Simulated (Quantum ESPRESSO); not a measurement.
# Bands by layer and vacuum level of monolayer GeS, strain +2 %, part 3 of 5

How far below the vacuum do the levels of monolayer GeS, strain +2 % lie, and where along the normal do they sit?

Quantum ESPRESSO 7.5; DFT, PBEsol, plane waves, ultrasoft GBRV pseudopotentials, scalar-relativistic.

So far, gap on the k-mesh (eV): step 3 (relaxation) 1.80.

## Step 4: Self-consistent run

The self-consistent run comes first.

Contents of scf.in:

```
&control
  calculation = 'scf'
  prefix = 'pes'
  outdir = './tmp'
  pseudo_dir = './pp'
  tprnfor = .true.
/
&system
  ibrav = 0
  nat = 4
  ntyp = 2
  ecutwfc = 40.0
  ecutrho = 200.0
  occupations = 'smearing'
  nbnd = 28
  smearing = 'fd'
  degauss = 0.00147
/
&electrons
  conv_thr = 2.4e-08
  mixing_beta = 0.3
  electron_maxstep = 120
  mixing_mode = 'local-TF'
/
ATOMIC_SPECIES
Ge 72.6300 ge_pbesol_v1.4.uspp.F.UPF
S 32.0600 s_pbesol_v1.4.uspp.F.UPF
CELL_PARAMETERS angstrom
 3.718919830 0.000000000 0.000000000
 0.000000000 4.384978380 0.000000000
 0.000000000 0.000000000 17.681039080
ATOMIC_POSITIONS crystal
Ge 0.750000000 0.627025740 0.570646580
S 0.250000000 0.998374260 0.560065130
S 0.750000000 0.498374260 0.439934870
Ge 0.250000000 0.127025740 0.429353420
K_POINTS automatic
8 6 1 0 0 0
```

Run with:

```sh
> OMP_NUM_THREADS=1 mpirun -n 4 pw.x -nk 4 -in scf.in > scf.out
```

What it wrote:

```text
[banner, memory and clock lines left out]
Program PWSCF v.7.5 starts

          URL

     Message from routine setup:
     using ibrav=0 with symmetry is DISCOURAGED, use correct ibrav instead

     G-vector sticks info

     bravais-lattice index     =            0
     lattice parameter (alat)  =       7.0277  a.u.
     unit-cell volume          =    1945.7573 (a.u.)^3
     number of atoms/cell      =            4
     number of atomic types    =            2
     number of electrons       =        40.00
     number of Kohn-Sham states=           28
     kinetic-energy cutoff     =      40.0000  Ry
     charge density cutoff     =     200.0000  Ry
     scf convergence threshold =      2.4E-08
     mixing beta               =       0.3000
     number of iterations used =            8  local-TF  mixing
     Exchange-correlation= SLA  PW   PSX  PSC
                           (   1   4  10   8   0   0   0)

     celldm(1)=   7.027740  celldm(2)=   0.000000  celldm(3)=   0.000000
     celldm(4)=   0.000000  celldm(5)=   0.000000  celldm(6)=   0.000000

     crystal axes: (cart. coord. in units of alat)
               a(1) = (   1.000000   0.000000   0.000000 )
               a(2) = (   0.000000   1.179100   0.000000 )
               a(3) = (   0.000000   0.000000   4.754348 )

     reciprocal axes: (cart. coord. in units 2 pi/alat)
               b(1) = (  1.000000  0.000000  0.000000 )
               b(2) = (  0.000000  0.848104  0.000000 )
               b(3) = (  0.000000  0.000000  0.210334 )

     PseudoPot. # 1 for Ge read from file:
     ./pp/ge_pbesol_v1.4.uspp.F.UPF
     Pseudo is Ultrasoft + core correction, Zval = 14.0
     Generated by new atomic code, or converted to UPF format
     Using radial grid of  873 points,  6 beta functions with:
                l(1) =   0
                l(2) =   0
                l(3) =   1
                l(4) =   1
                l(5) =   2
                l(6) =   2
     Q(r) pseudized with  8 coefficients,  rinner =    1.400   1.400   1.400
                                                       1.400   1.400

     PseudoPot. # 2 for S  read from file:
     ./pp/s_pbesol_v1.4.uspp.F.UPF
     Pseudo is Ultrasoft + core correction, Zval =  6.0
     Generated by new atomic code, or converted to UPF format
     Using radial grid of  907 points,  6 beta functions with:
                l(1) =   0
                l(2) =   0
                l(3) =   1
                l(4) =   1
                l(5) =   2
                l(6) =   2
     Q(r) pseudized with  8 coefficients,  rinner =    1.300   1.300   1.300
                                                       1.300   1.300

     atomic species   valence    mass     pseudopotential
     Ge               14.00    72.63000     Ge( 1.00)
     S                 6.00    32.06000     S ( 1.00)

      4 Sym. Ops. (no inversion) found ( 3 have fractional translation)

   Cartesian axes

     site n.     atom                  positions (alat units)
         1        Ge     tau(   1) = (   0.7500000   0.7393261   2.7130524  )
         2        S      tau(   2) = (   0.2500000   1.1771831   2.6627445  )
         3        S      tau(   3) = (   0.7500000   0.5876331   2.0916035  )
         4        Ge     tau(   4) = (   0.2500000   0.1497761   2.0412956  )

     number of k points=    20  Fermi-Dirac smearing, width (Ry)=  0.0015
                       cart. coord. in units 2pi/alat
        k(    1) = (   0.0000000   0.0000000   0.0000000), wk =   0.0416667
        k(    2) = (   0.0000000   0.1413507   0.0000000), wk =   0.0833333
        k(    3) = (   0.0000000   0.2827015   0.0000000), wk =   0.0833333
        k(    4) = (   0.0000000  -0.4240522   0.0000000), wk =   0.0416667
        k(    5) = (   0.1250000   0.0000000   0.0000000), wk =   0.0833333
        k(    6) = (   0.1250000   0.1413507   0.0000000), wk =   0.1666667
        k(    7) = (   0.1250000   0.2827015   0.0000000), wk =   0.1666667
        k(    8) = (   0.1250000  -0.4240522   0.0000000), wk =   0.0833333
        k(    9) = (   0.2500000   0.0000000   0.0000000), wk =   0.0833333
        k(   10) = (   0.2500000   0.1413507   0.0000000), wk =   0.1666667
        k(   11) = (   0.2500000   0.2827015   0.0000000), wk =   0.1666667
        k(   12) = (   0.2500000  -0.4240522   0.0000000), wk =   0.0833333
        k(   13) = (   0.3750000   0.0000000   0.0000000), wk =   0.0833333
        k(   14) = (   0.3750000   0.1413507   0.0000000), wk =   0.1666667
        k(   15) = (   0.3750000   0.2827015   0.0000000), wk =   0.1666667
        k(   16) = (   0.3750000  -0.4240522   0.0000000), wk =   0.0833333
        k(   17) = (  -0.5000000   0.0000000   0.0000000), wk =   0.0416667
        k(   18) = (  -0.5000000   0.1413507   0.0000000), wk =   0.0833333
        k(   19) = (  -0.5000000   0.2827015   0.0000000), wk =   0.0833333
        k(   20) = (  -0.5000000  -0.4240522   0.0000000), wk =   0.0416667

     Dense  grid:    92961 G-vectors     FFT dimensions: (  32,  40, 160)

     Smooth grid:    66443 G-vectors     FFT dimensions: (  30,  36, 135)

     Initial potential from superposition of free atoms

     starting charge      39.9983, renormalised to      40.0000

     negative rho (up, down):  2.596E-04 0.000E+00
     Starting wfcs are   26 randomized atomic wfcs +    2 random wfcs

     per-process dynamical memory:    75.5 Mb

     Self-consistent Calculation

     iteration #  1     ecut=    40.00 Ry     beta= 0.30
     Davidson diagonalization with overlap
     ethr =  1.00E-02,  avg # of iterations =  6.2

     Threshold (ethr) on eigenvalues was too large:
     Diagonalizing with lowered threshold

     Davidson diagonalization with overlap
     ethr =  3.04E-04,  avg # of iterations =  3.5

     negative rho (up, down):  9.739E-07 0.000E+00

     total energy              =    -474.47812965 Ry
     estimated scf accuracy    <       0.12032178 Ry

     iteration #  2     ecut=    40.00 Ry     beta= 0.30
     Davidson diagonalization with overlap
     ethr =  3.01E-04,  avg # of iterations =  1.4

     negative rho (up, down):  4.193E-08 0.000E+00

     total energy              =    -474.45289580 Ry
     estimated scf accuracy    <       0.06580288 Ry

     iteration #  3     ecut=    40.00 Ry     beta= 0.30
     Davidson diagonalization with overlap
     ethr =  1.65E-04,  avg # of iterations =  4.5

     total energy              =    -474.46284500 Ry
     estimated scf accuracy    <       0.00403197 Ry

     iteration #  4     ecut=    40.00 Ry     beta= 0.30
     Davidson diagonalization with overlap
     ethr =  1.01E-05,  avg # of iterations =  6.0

     total energy              =    -474.46270729 Ry
     estimated scf accuracy    <       0.00218499 Ry

     iteration #  5     ecut=    40.00 Ry     beta= 0.30
     Davidson diagonalization with overlap
     ethr =  5.46E-06,  avg # of iterations =  3.4

     total energy              =    -474.46239256 Ry
     estimated scf accuracy    <       0.00117675 Ry

     iteration #  6     ecut=    40.00 Ry     beta= 0.30
     Davidson diagonalization with overlap
     ethr =  2.94E-06,  avg # of iterations =  6.3

     total energy              =    -474.46217897 Ry
     estimated scf accuracy    <       0.00110811 Ry

     iteration #  7     ecut=    40.00 Ry     beta= 0.30
     Davidson diagonalization with overlap
     ethr =  2.77E-06,  avg # of iterations =  4.2

     negative rho (up, down):  2.906E-04 0.000E+00

     total energy              =    -474.46237168 Ry
     estimated scf accuracy    <       0.00020426 Ry

     iteration #  8     ecut=    40.00 Ry     beta= 0.30
     Davidson diagonalization with overlap
     ethr =  5.11E-07,  avg # of iterations =  5.4

     negative rho (up, down):  1.203E-03 0.000E+00

     total energy              =    -474.46242051 Ry
     estimated scf accuracy    <       0.00005394 Ry

     iteration #  9     ecut=    40.00 Ry     beta= 0.30
     Davidson diagonalization with overlap
     ethr =  1.35E-07,  avg # of iterations =  4.2

     negative rho (up, down):  1.892E-04 0.000E+00

     total energy              =    -474.46245600 Ry
     estimated scf accuracy    <       0.00001679 Ry

     iteration # 10     ecut=    40.00 Ry     beta= 0.30
     Davidson diagonalization with overlap
     ethr =  4.20E-08,  avg # of iterations =  7.0

     negative rho (up, down):  1.647E-04 0.000E+00

     total energy              =    -474.46245862 Ry
     estimated scf accuracy    <       0.00000040 Ry

     iteration # 11     ecut=    40.00 Ry     beta= 0.30
     Davidson diagonalization with overlap
     ethr =  9.92E-10,  avg # of iterations =  3.5

     negative rho (up, down):  5.847E-05 0.000E+00

     total energy              =    -474.46245907 Ry
     estimated scf accuracy    <       0.00000026 Ry

     iteration # 12     ecut=    40.00 Ry     beta= 0.30
     Davidson diagonalization with overlap
     ethr =  6.59E-10,  avg # of iterations =  2.3

     negative rho (up, down):  6.585E-05 0.000E+00

     End of self-consistent calculation

          k = 0.0000 0.0000 0.0000 (  8273 PWs)   bands (ev):

   -25.7312 -25.7269 -25.7238 -25.7228 -25.6996 -25.6892 -25.6806 -25.6751
   -25.6707 -25.6644 -15.6694 -13.8354  -9.2193  -6.4963  -5.7305  -5.1047
    -4.7062  -3.2231  -3.0774  -1.6535   0.3496   1.0479   1.7599   2.6710
     2.9235   3.6635   3.8273   4.5729

          k = 0.0000 0.1414 0.0000 (  8311 PWs)   bands (ev):

   -25.7307 -25.7269 -25.7242 -25.7233 -25.6985 -25.6896 -25.6802 -25.6755
   -25.6704 -25.6649 -15.5394 -13.9109  -9.4108  -7.2637  -5.3305  -4.6678
    -4.5744  -3.2439  -2.5307  -2.0004   0.6158   1.1910   1.2401   2.2856
     3.1155   3.8748   3.8961   3.9275

          k = 0.0000 0.2827 0.0000 (  8279 PWs)   bands (ev):

   -25.7291 -25.7266 -25.7253 -25.7245 -25.6959 -25.6907 -25.6791 -25.6764
   -25.6694 -25.6662 -15.1752 -14.1892  -9.5506  -8.3584  -4.7695  -4.2150
    -3.9026  -3.3880  -2.5501  -1.7078   0.2873   1.0619   1.5107   1.8263
     2.7733   3.2157   3.9654   4.4899

          k = 0.0000-0.4241 0.0000 (  8264 PWs)   bands (ev):

   -25.7271 -25.7271 -25.7258 -25.7258 -25.6929 -25.6929 -25.6777 -25.6777
   -25.6679 -25.6679 -14.6677 -14.6677  -9.1954  -9.1954  -4.1107  -4.1107
    -3.7512  -3.7512  -2.0869  -2.0869   0.5681   0.5681   1.9780   1.9780
     2.2831   2.2831   4.8510   4.8510

          k = 0.1250 0.0000 0.0000 (  8288 PWs)   bands (ev):

   -25.7303 -25.7279 -25.7232 -25.7224 -25.6990 -25.6895 -25.6810 -25.6760
   -25.6701 -25.6643 -15.5517 -13.7847  -9.3455  -6.8024  -5.6622  -5.1131
    -4.7843  -3.4688  -2.8235  -1.7387   0.4753   1.5403   1.6605   2.3275
     3.1039   3.8193   3.9762   4.0223

          k = 0.1250 0.1414 0.0000 (  8295 PWs)   bands (ev):

   -25.7299 -25.7279 -25.7236 -25.7226 -25.6980 -25.6898 -25.6806 -25.6763
[...]
3.2477   3.2927   3.9987   4.0122

          k = 0.1250 0.2827 0.0000 (  8296 PWs)   bands (ev):

[...]
2.9864   3.2348   4.1217   4.5615

          k = 0.1250-0.4241 0.0000 (  8320 PWs)   bands (ev):

[...]
2.6840   2.6840   4.9633   4.9633

          k = 0.2500 0.0000 0.0000 (  8328 PWs)   bands (ev):

[...]
3.2276   3.4823   4.1682   4.2787

          k = 0.2500 0.1414 0.0000 (  8325 PWs)   bands (ev):

[...]
3.5121   3.6689   4.1665   4.3540

          k = 0.2500 0.2827 0.0000 (  8306 PWs)   bands (ev):

[...]
3.1198   4.0121   4.5183   4.5887

          k = 0.2500-0.4241 0.0000 (  8328 PWs)   bands (ev):

[...]
3.5785   3.5785   5.0146   5.0146

          k = 0.3750 0.0000 0.0000 (  8356 PWs)   bands (ev):

[...]
2.1017   3.2617   4.5497   4.9861

          k = 0.3750 0.1414 0.0000 (  8331 PWs)   bands (ev):

[...]
3.2068   3.3414   4.7428   4.7839

          k = 0.3750 0.2827 0.0000 (  8297 PWs)   bands (ev):

[...]
3.5659   4.3422   4.8765   5.2106

          k = 0.3750-0.4241 0.0000 (  8328 PWs)   bands (ev):

[...]
4.5653   4.5653   5.0502   5.0502

          k =-0.5000 0.0000 0.0000 (  8390 PWs)   bands (ev):

[...]
2.3953   2.3953   5.3532   5.3533

          k =-0.5000 0.1414 0.0000 (  8340 PWs)   bands (ev):

[...]
-25.6644 -25.6644 -14.1047 -14.1047  -9.4234  -9.4234  -5.2568  -5.2568
    -4.1794  -4.1794  -2.5666  -2.5666   0.5077   0.5077   2.4199   2.4199
     2.4579   2.4579   5.2102   5.2102

          k =-0.5000 0.2827 0.0000 (  8302 PWs)   bands (ev):

   -25.7343 -25.7343 -25.7158 -25.7158 -25.6931 -25.6931 -25.6813 -25.6813
   -25.6643 -25.6643 -14.0024 -14.0024  -9.3065  -9.3065  -5.8226  -5.8226
    -4.8209  -4.8209  -2.7492  -2.7492   1.7039   1.7039   2.5845   2.5845
     4.1329   4.1329   5.0481   5.0481

          k =-0.5000-0.4241 0.0000 (  8276 PWs)   bands (ev):

   -25.7347 -25.7347 -25.7158 -25.7158 -25.6929 -25.6929 -25.6811 -25.6811
   -25.6642 -25.6642 -13.9484 -13.9484  -9.2538  -9.2538  -5.9648  -5.9648
    -5.2256  -5.2256  -2.7851  -2.7851   2.0406   2.0406   3.0999   3.0999
     4.5908   4.5908   5.4333   5.4333

     the Fermi energy is    -0.7789 ev

!    total energy              =    -474.46245909 Ry
     estimated scf accuracy    <       0.00000001 Ry
     smearing contrib. (-TS)   =       0.00000000 Ry
     internal energy E=F+TS    =    -474.46245909 Ry

     The total energy is F=E-TS. E is the sum of the following terms:
     one-electron contribution =   -1362.54824676 Ry
     hartree contribution      =     700.09936340 Ry
     xc contribution           =    -131.72968700 Ry
     ewald contribution        =     319.71611127 Ry

     convergence has been achieved in  12 iterations

     negative rho (up, down):  6.585E-05 0.000E+00

     Forces acting on atoms (cartesian axes, Ry/au):

     atom    1 type  1   force =     0.00000000    0.00002573   -0.00020685
     atom    2 type  2   force =     0.00000000   -0.00002573    0.00122080
     atom    3 type  2   force =     0.00000000   -0.00002573   -0.00122080
     atom    4 type  1   force =     0.00000000    0.00002573    0.00020685

     Total force =     0.001752     Total SCF correction =     0.000924
     SCF correction compared to forces is large: reduce conv_thr to get better values

     XML data file, charge density, pseudopotentials, collected wavefunctions

                                        0.00s GPU  (     378 calls)
```

The job ended after 27 s (4 MPI ranks of Intel Xeon Platinum 8488C (Sapphire Rapids), shared host).

This step gave:

```yaml
free_energy: -6455.3906 eV
fermi_energy: -0.7789 eV
gap_on_the_k_mesh: 1.726 eV
```

## Step 5: Planar potential and vacuum level

pp.x writes the bare plus Hartree potential and average.x takes its planar mean, whose flat part in the vacuum is the vacuum level.

Contents of pp.in:

```
&inputpp
  prefix = 'pes'
  outdir = './tmp'
  filplot = 'v.dat'
  plot_num = 11
/
```

Contents of average.in:

```
1
v.dat
1.0
400
3
3.779
```

Run with:

```sh
> OMP_NUM_THREADS=1 pp.x -in pp.in > pp.out
> OMP_NUM_THREADS=1 average.x < average.in > average.out
```

What it wrote:

```text
[banner, memory and clock lines left out]
Program POST-PROC v.7.5 starts

          URL

     ./tmp/pes.save/

     IMPORTANT: XC functional enforced from input :
     Exchange-correlation= PBESOL
                           (   1   4  10   8   0   0   0)
     Any further DFT definition will be discarded
     Please, verify this is what you really want

     G-vector sticks info

     negative rho (up, down):  6.585E-05 0.000E+00

     Calling punch_plot, plot_num =  11
     Writing data to file  v.dat
     Message from routine chdens:
     namelist plot not found or invalid, exiting
```

Run time: 3.7 s. Hardware: 1 MPI rank.

Numbers from this step:

* ionisation potential, upper face: 5.157 eV
* upper vacuum level less the lowest empty level (Kohn–Sham affinity): 3.431 eV
* ionisation potential, lower face: 5.157 eV

From the valence-band maximum. Table of planar mean, electrostatic potential by z:

```csv
z (Å),"planar mean, electrostatic potential (eV)"
0.0,5.16
0.5,5.16
1.0,5.16
1.5,5.16
2.0,5.16
2.5,5.16
3.0,5.16
3.5,5.16
4.0,5.16
4.5,5.15
5.0,5.14
5.5,5.07
6.0,4.78
6.5,3.51
7.0,-1.76
7.5,-10.6
8.0,-10.3
8.5,-0.266
9.0,1.39
9.5,-6.64
10.0,-12.2
10.5,-5.04
11.0,2.34
11.5,4.52
12.0,5.01
12.5,5.12
13.0,5.15
13.5,5.15
14.0,5.16
14.5,5.16
15.0,5.16
15.5,5.16
16.0,5.16
16.5,5.16
17.0,5.16
17.5,5.16
```

(Part 3 of 5 ends here.)

[Logs are printed without paths, hosts, clocks, repeated set-up lines and the standing remarks that a program may print on its own settings, such as how far it seeks lower states.]

[Hosts, paths, dates, database ids (printed as entryN), source tags and the programs' standing remarks are cut or masked in the printed files.]

[Maps of the electrostatic potential energy from the unnamed code leave out the sawtooth potential of an applied field or a dipole correction, so their vacuum need not be flat; work functions include it.]
